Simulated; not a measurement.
# V_Ga (0) in a 96-atom cell of Al3GaN4 (Pm)

One charge state (0) of a vacancy in Al3GaN4 (Pm), run in a cell of 96 host atoms with 1 Ga taken out.

Calculated with an electronic-structure code; plane-wave PAW DFT, PBEsol and r2SCAN; relaxation and single points of a defect supercell.

Most raw output is cut from this account.

**1. Set-up**

The cell holds 95 atoms: 36 Al, 11 Ga and 48 N. Its edges and angles: a = 10.087 Å, b = 9.390 Å, c = 10.836 Å, α = 90.0°, β = 90.0°, γ = 90.0°. It derives from Al3GaN4 (space group Pm). Nearest the centre at fractional (0.750, 0.667, 0.333): N71 at 1.93 Å, N86 at 1.93 Å, N87 at 1.94 Å, N84 at 1.96 Å, N37 at 3.09 Å, Al83 at 3.10 Å, Al66 at 3.10 Å, Al82 at 3.10 Å.

Known beforehand: the electronic dielectric constant, (4.99, 4.79, 4.80), and the static one, (9.98, 8.63, 8.67), from a response run on this crystal (DFPT, PBEsol) at that run's own cell.

The cell's shortest repeat is 9.4 Å.

The total moment is held at 3 μB.

**2. Geometry, PBEsol**

Random displacements of about 0.05 Å break the site symmetry at the start, so that the relaxation can reach a distorted minimum if there is one. Forces are taken at one point at (¼, ¼, ¼). The moment is locked at 3 μB to get this spin state; other moments, where tried, are runs of their own.

The input, q0_M3.relax/input.yaml:

```yaml
crystal:
  lattice:
    - [5.04346018, 0.0, 0.00012639]
    - [0.0, 3.13005226, 0.0]
    - [-0.00322408, 0.0, 5.41800952]
  atoms:
    - { symbol: Al, position: [0.50022857, 0.5, 0.16733093] }
    - { symbol: Al, position: [0.00091951, 0.5, 0.83480524] }
    - { symbol: Al, position: [0.00108727, 0.0, 0.33169215] }
    - { symbol: Ga, position: [0.49941951, 0.0, 0.66620202] }
    - { symbol: "N", position: [0.11117457, 0.0, 0.66632662] }
    - { symbol: "N", position: [0.12245535, 0.5, 0.16715505] }
    - { symbol: "N", position: [0.6251239, 0.5, 0.84019356] }
    - { symbol: "N", position: [0.62319033, 0.0, 0.32629544] }
  supercell: [2, 3, 2]
  defects: [{ vacancy: 83 }]
basis:
  ecutwfc: 420
  xc_grid: 2
hamiltonian:
  xc: pbesol
kpoints:
  mp_grid: { grid: [1, 1, 1], shift: [0.25, 0.25, 0.25] }
magnetization:
  spin_polarized: true
  initial_magnetization: 3
  spin_locking: { lock_magnetization: hard }
scf:
  occupations: { method: fixed }
  max_iter: 100
output:
  forces: true
  charged_corrections: { epsilon: [4.99, 4.79, 4.8], static_epsilon: [9.98, 8.63, 8.67] }
relax:
  f_tol: 0.02
  max_steps: 80
  random_displacement: { amplitude: 0.05, seed: 976 }
checkpoint:
  write: "../q0_M3.relax.run"
  compress: false
  write_wavefunctions: true
  write_every: 100000
```

Started as:

```
dft run input.yaml --threads 4 --pin off --max-ram 14131MiB --backend cpu --events-out ev --progress --plain --runs-dir out
```

It took 3.4 min on 4 threads of Arm Neoverse V2, shared host; peak memory 3.7 GiB.

The steps of the relaxation:

```tsv
step	energy less that of the first step (eV)	largest force component (eV/Å)
1	0.0000	1.6309
2	-1.7328	1.1006
3	-2.4572	0.1203
4	-2.4656	0.0270
5	-2.4659	0.0152
```

The atoms that moved most (Å, from the sites as typed, ahead of the random displacement, the mean shift of all atoms taken out):

```tsv
atom	dx	dy	dz	length
N87	0.053	0.002	-0.161	0.170
N84	-0.153	0.001	0.003	0.153
N86	0.044	0.124	0.073	0.150
N71	0.041	-0.120	0.071	0.145
Al88	-0.020	-0.018	0.020	0.034
Ga36	0.032	-0.001	-0.001	0.032
Ga68	-0.013	0.016	-0.023	0.031
Ga52	-0.014	-0.010	-0.025	0.030
```

The largest force component ends at 0.0152 eV/Å, within the tolerance of 0.02 eV/Å. The energy fell by 2.47 eV, counted from the randomly displaced start.

Neighbours of the ideal centre at the end:

```tsv
atom	distance (Å)
N71	2.080
N86	2.082
N84	2.106
N87	2.119
Al83	3.085
Al82	3.085
Al66	3.087
N37	3.110
Al18	3.115
Ga68	3.117
Al34	3.117
Ga52	3.118
Al35	3.126
Al81	3.127
Al65	3.130
Al88	3.138
```

**3. Single point on the relaxed structure**

The relaxed structure is kept and the sampling changed to a 2×2×2 shifted mesh. This run also reports how far each state near the gap is spread, and the spin density at the nuclei.

The sampling is now a 2×2×2 shifted mesh.

The input, q0_M3.point/input.yaml:

```yaml
crystal:
  checkpoint: "../q0_M3.relax.run"
  host: checkpoint
basis:
  ecutwfc: 420
  xc_grid: 2
hamiltonian:
  xc: pbesol
kpoints:
  mp_grid: { grid: [2, 2, 2], shift: [0.5, 0.5, 0.5] }
magnetization:
  spin_polarized: true
  initial_magnetization: 3
  spin_locking: { lock_magnetization: hard }
scf:
  occupations: { method: fermi_dirac, width: 0.01 }
  max_iter: 100
output:
  forces: true
  eigenvalues: true
  charged_corrections:
    epsilon: [4.99, 4.79, 4.8]
    static_epsilon: [9.98, 8.63, 8.67]
    defect_position: [0.74971, 0.666667, 0.333101]
  eigenstates: { localisation: true }
  populations: true
  efg: {}
checkpoint:
  read: "../q0_M3.relax.run"
  write: "../q0_M3.point.run"
  compress: false
  write_wavefunctions: false
  write_every: 100000
```

Wall time 5.4 min (4 threads); peak memory 6.6 GiB; 20 min of CPU time.

Under PBEsol at a 2×2×2 shifted mesh the largest force component on this structure is 0.04 eV/Å.

States next to the filling edge at the first k-point, on the run's own zero (eigenstates.tsv). The participation number counts the atoms that a state is spread over, of 95; bands count from 0.

```tsv
spin	band	energy (eV)	occupation	participation	largest share on	share
down	238	7.006	1.00	45.8	N86	0.07
down	239	7.021	1.00	41.8	N63	0.05
down	240	7.072	1.00	53.4	N7	0.04
down	241	7.220	1.00	54.5	N7	0.04
down	242	7.223	1.00	53.4	N47	0.04
down	243	7.323	1.00	14.1	N71	0.14
down	244	8.066	0.00	7.5	N86	0.23
down	245	8.154	0.00	4.6	N84	0.35
down	246	8.323	0.00	4.9	N71	0.31
down	247	11.764	0.00	83.2	N31	0.02
down	248	12.229	0.00	83.7	Al58	0.02
up	241	7.021	1.00	52.6	N23	0.04
up	242	7.053	1.00	30.4	N87	0.09
up	243	7.100	1.00	37.5	N84	0.10
up	244	7.148	1.00	27.7	N86	0.12
up	245	7.252	1.00	46.7	N87	0.06
up	246	7.283	1.00	25.8	N71	0.14
up	247	11.731	0.00	83.8	N31	0.02
up	248	12.211	0.00	84.2	Al58	0.02
up	249	12.489	0.00	82.1	Ga76	0.02
up	250	12.627	0.00	90.9	Al27	0.02
up	251	12.736	0.00	78.0	Ga44	0.03
```

Under PBEsol at the first k-point of a 2×2×2 shifted mesh, the highest filled state is spin down, spread over 14 of 95 atoms, and the lowest empty one, 0.74 eV above it, is spin down, spread over 7 of 95 atoms.

Valence electrons by atom (Löwdin), nearest atoms first, with the excess over far atoms of the same element, which can also hold differences between inequivalent host sites (the log counts sites from 0):

```tsv
atom	distance from the centre (Å)	electrons	excess
N71	2.08	5.709	-0.223
N86	2.08	5.704	-0.228
N84	2.11	5.792	-0.140
N87	2.12	5.783	-0.148
Al83	3.09	1.921	0.007
Al82	3.09	1.911	-0.003
Al66	3.09	1.911	-0.003
N37	3.11	5.937	0.005
```

The largest moments in the atoms' spheres: N86 0.44, N71 0.43, N87 0.43, N84 0.41, N55 0.08, N64 0.04 μB.

Contact couplings A = (2/3) μ0 ge μB gN μN ρs / (2S h), for each element's most abundant magnetic isotope:

```tsv
atom	isotope	distance from the centre (Å)	contact spin density (e/Å³)	A (MHz)
Ga52	69Ga	3.12	-0.528	-28.0
Ga68	69Ga	3.12	-0.522	-27.7
N71	14N	2.08	0.466	7.4
N86	14N	2.08	0.462	7.4
Al81	27Al	3.13	-0.126	-7.2
Al65	27Al	3.13	-0.125	-7.2
Al82	27Al	3.09	-0.120	-6.9
Al66	27Al	3.09	-0.120	-6.9
Al88	27Al	3.14	-0.117	-6.7
Al83	27Al	3.09	-0.116	-6.7
```

**4. Levels and charges at this geometry, r2SCAN**

r2SCAN on the same structure is run to see how far the result rests on the functional, though not on the errors that semilocal functionals share; the sampling changes too, to one point at (¼, ¼, ¼), so differences hold both changes. This run also reports how far each state near the gap is spread, and the spin density at the nuclei.

The sampling is now one point at (¼, ¼, ¼).

q0_M3.r2scan/input.yaml, as its differences from q0_M3.point/input.yaml of step 3:

```diff
@@ -4,8 +4,8 @@
 basis:
-  ecutwfc: 420
+  ecutwfc: 500
   xc_grid: 2
 hamiltonian:
-  xc: pbesol
+  xc: r2scan
 kpoints:
-  mp_grid: { grid: [2, 2, 2], shift: [0.5, 0.5, 0.5] }
+  mp_grid: { grid: [1, 1, 1], shift: [0.25, 0.25, 0.25] }
 magnetization:
@@ -28,4 +28,3 @@
 checkpoint:
-  read: "../q0_M3.relax.run"
-  write: "../q0_M3.point.run"
+  write: "../q0_M3.r2scan.run"
   compress: false
```

Run time: 2.9 min. Hardware: 4 threads; peak memory 4.6 GiB; 12 min of CPU time.

Under r2SCAN at one point at (¼, ¼, ¼) the largest force component on this structure is 0.15 eV/Å, so it isn't at rest in these settings.

Under r2SCAN at one point at (¼, ¼, ¼), the highest filled state is spin down, spread over 10 of 95 atoms, and the lowest empty one, 0.96 eV above it, is spin down, spread over 7 of 95 atoms.

The largest moments in the atoms' spheres: N86 0.50, N71 0.48, N87 0.48, N84 0.45, N55 0.07, N64 0.03 μB.

Isotropic hyperfine couplings from the contact spin densities (Fermi contact term with core polarisation, no dipolar part), the largest:

```tsv
atom	isotope	distance from the centre (Å)	contact spin density (e/Å³)	A (MHz)
Ga52	69Ga	3.12	-0.625	-33.2
Ga68	69Ga	3.12	-0.622	-33.0
N86	14N	2.08	0.922	14.7
N71	14N	2.08	0.911	14.5
N87	14N	2.12	0.810	12.9
```

**5. What came out**

```
charge                                                                     : 0
total moment                                                               : 3.00 μB, locked in the input
energy gained in the first finished relaxation of this state as set up     : 2.47 eV, from the randomly displaced start
largest displacement from the ideal sites (PBEsol)                         : 0.17 Å
atoms nearest to the centre (PBEsol)                                       : N 2.08, N 2.08, N 2.11, N 2.12, Al 3.09, Al 3.09, Al 3.09, N 3.11, Al 3.12, Ga 3.12, Al 3.12, Ga 3.12, Al 3.13, Al 3.13 Å
highest filled state at the first k-point (PBEsol, 2×2×2 shifted mesh)     : spin down, spread over 14 of 95 atoms
lowest empty state at the first k-point (PBEsol, 2×2×2 shifted mesh)       : 0.74 eV above it, spin down, spread over 7 of 95 atoms
largest moment in an atom's sphere (PBEsol, 2×2×2 shifted mesh)            : 0.44 μB on N86; 3 others come within a tenth of that
largest contact hyperfine coupling (PBEsol, 2×2×2 shifted mesh)            : -28 MHz (69Ga, Ga52)
highest filled state at the first k-point (r2SCAN, one point at (¼, ¼, ¼)) : spin down, spread over 10 of 95 atoms
lowest empty state at the first k-point (r2SCAN, one point at (¼, ¼, ¼))   : 0.96 eV above it, spin down, spread over 7 of 95 atoms
largest moment in an atom's sphere (r2SCAN, one point at (¼, ¼, ¼))        : 0.50 μB on N86; 2 others come within a tenth of that
largest contact hyperfine coupling (r2SCAN, one point at (¼, ¼, ¼))        : -33 MHz (69Ga, Ga52)
```

At charge 0 the cell relaxes by 2.47 eV from its start (a figure that depends in part on that start) in its first finished relaxation; after the last one (PBEsol) atoms stand up to 0.17 Å from the ideal sites; at the first k-point (PBEsol, 2×2×2 shifted mesh) the highest filled state is spread over 14 of 95 atoms and the lowest empty one lies 0.74 eV above it. place-levels (PBEsol) holds charge 0 at 3 μB (lowest) and 1 μB (0.15 eV over the lowest), and puts (+1/0) at -0.14 eV and (0/−1) at 0.92 eV above the valence top, with a gap of 3.48 eV. The energy fell by 2.466 eV from the randomly displaced start; against the sites as typed, N87 ends farthest off, by 0.17 Å, once the mean shift is taken out. Limits (PBEsol results): PBEsol makes the gap too small and tends to spread out bound carriers.

[Logs are printed without paths, hosts, clocks, repeated set-up lines and the standing remarks that a program may print on its own settings, such as how far it seeks lower states.]

[Hosts, paths, dates, database ids (printed as entryN), source tags and the programs' standing remarks are cut or masked in the printed files.]

[A defect's name tells the site on which it was built; relaxed atoms can leave that site.]

[For some hosts the program warned that the k-mesh of the response run may be too coarse for force constants and the static dielectric constant; such warnings are not shown here.]
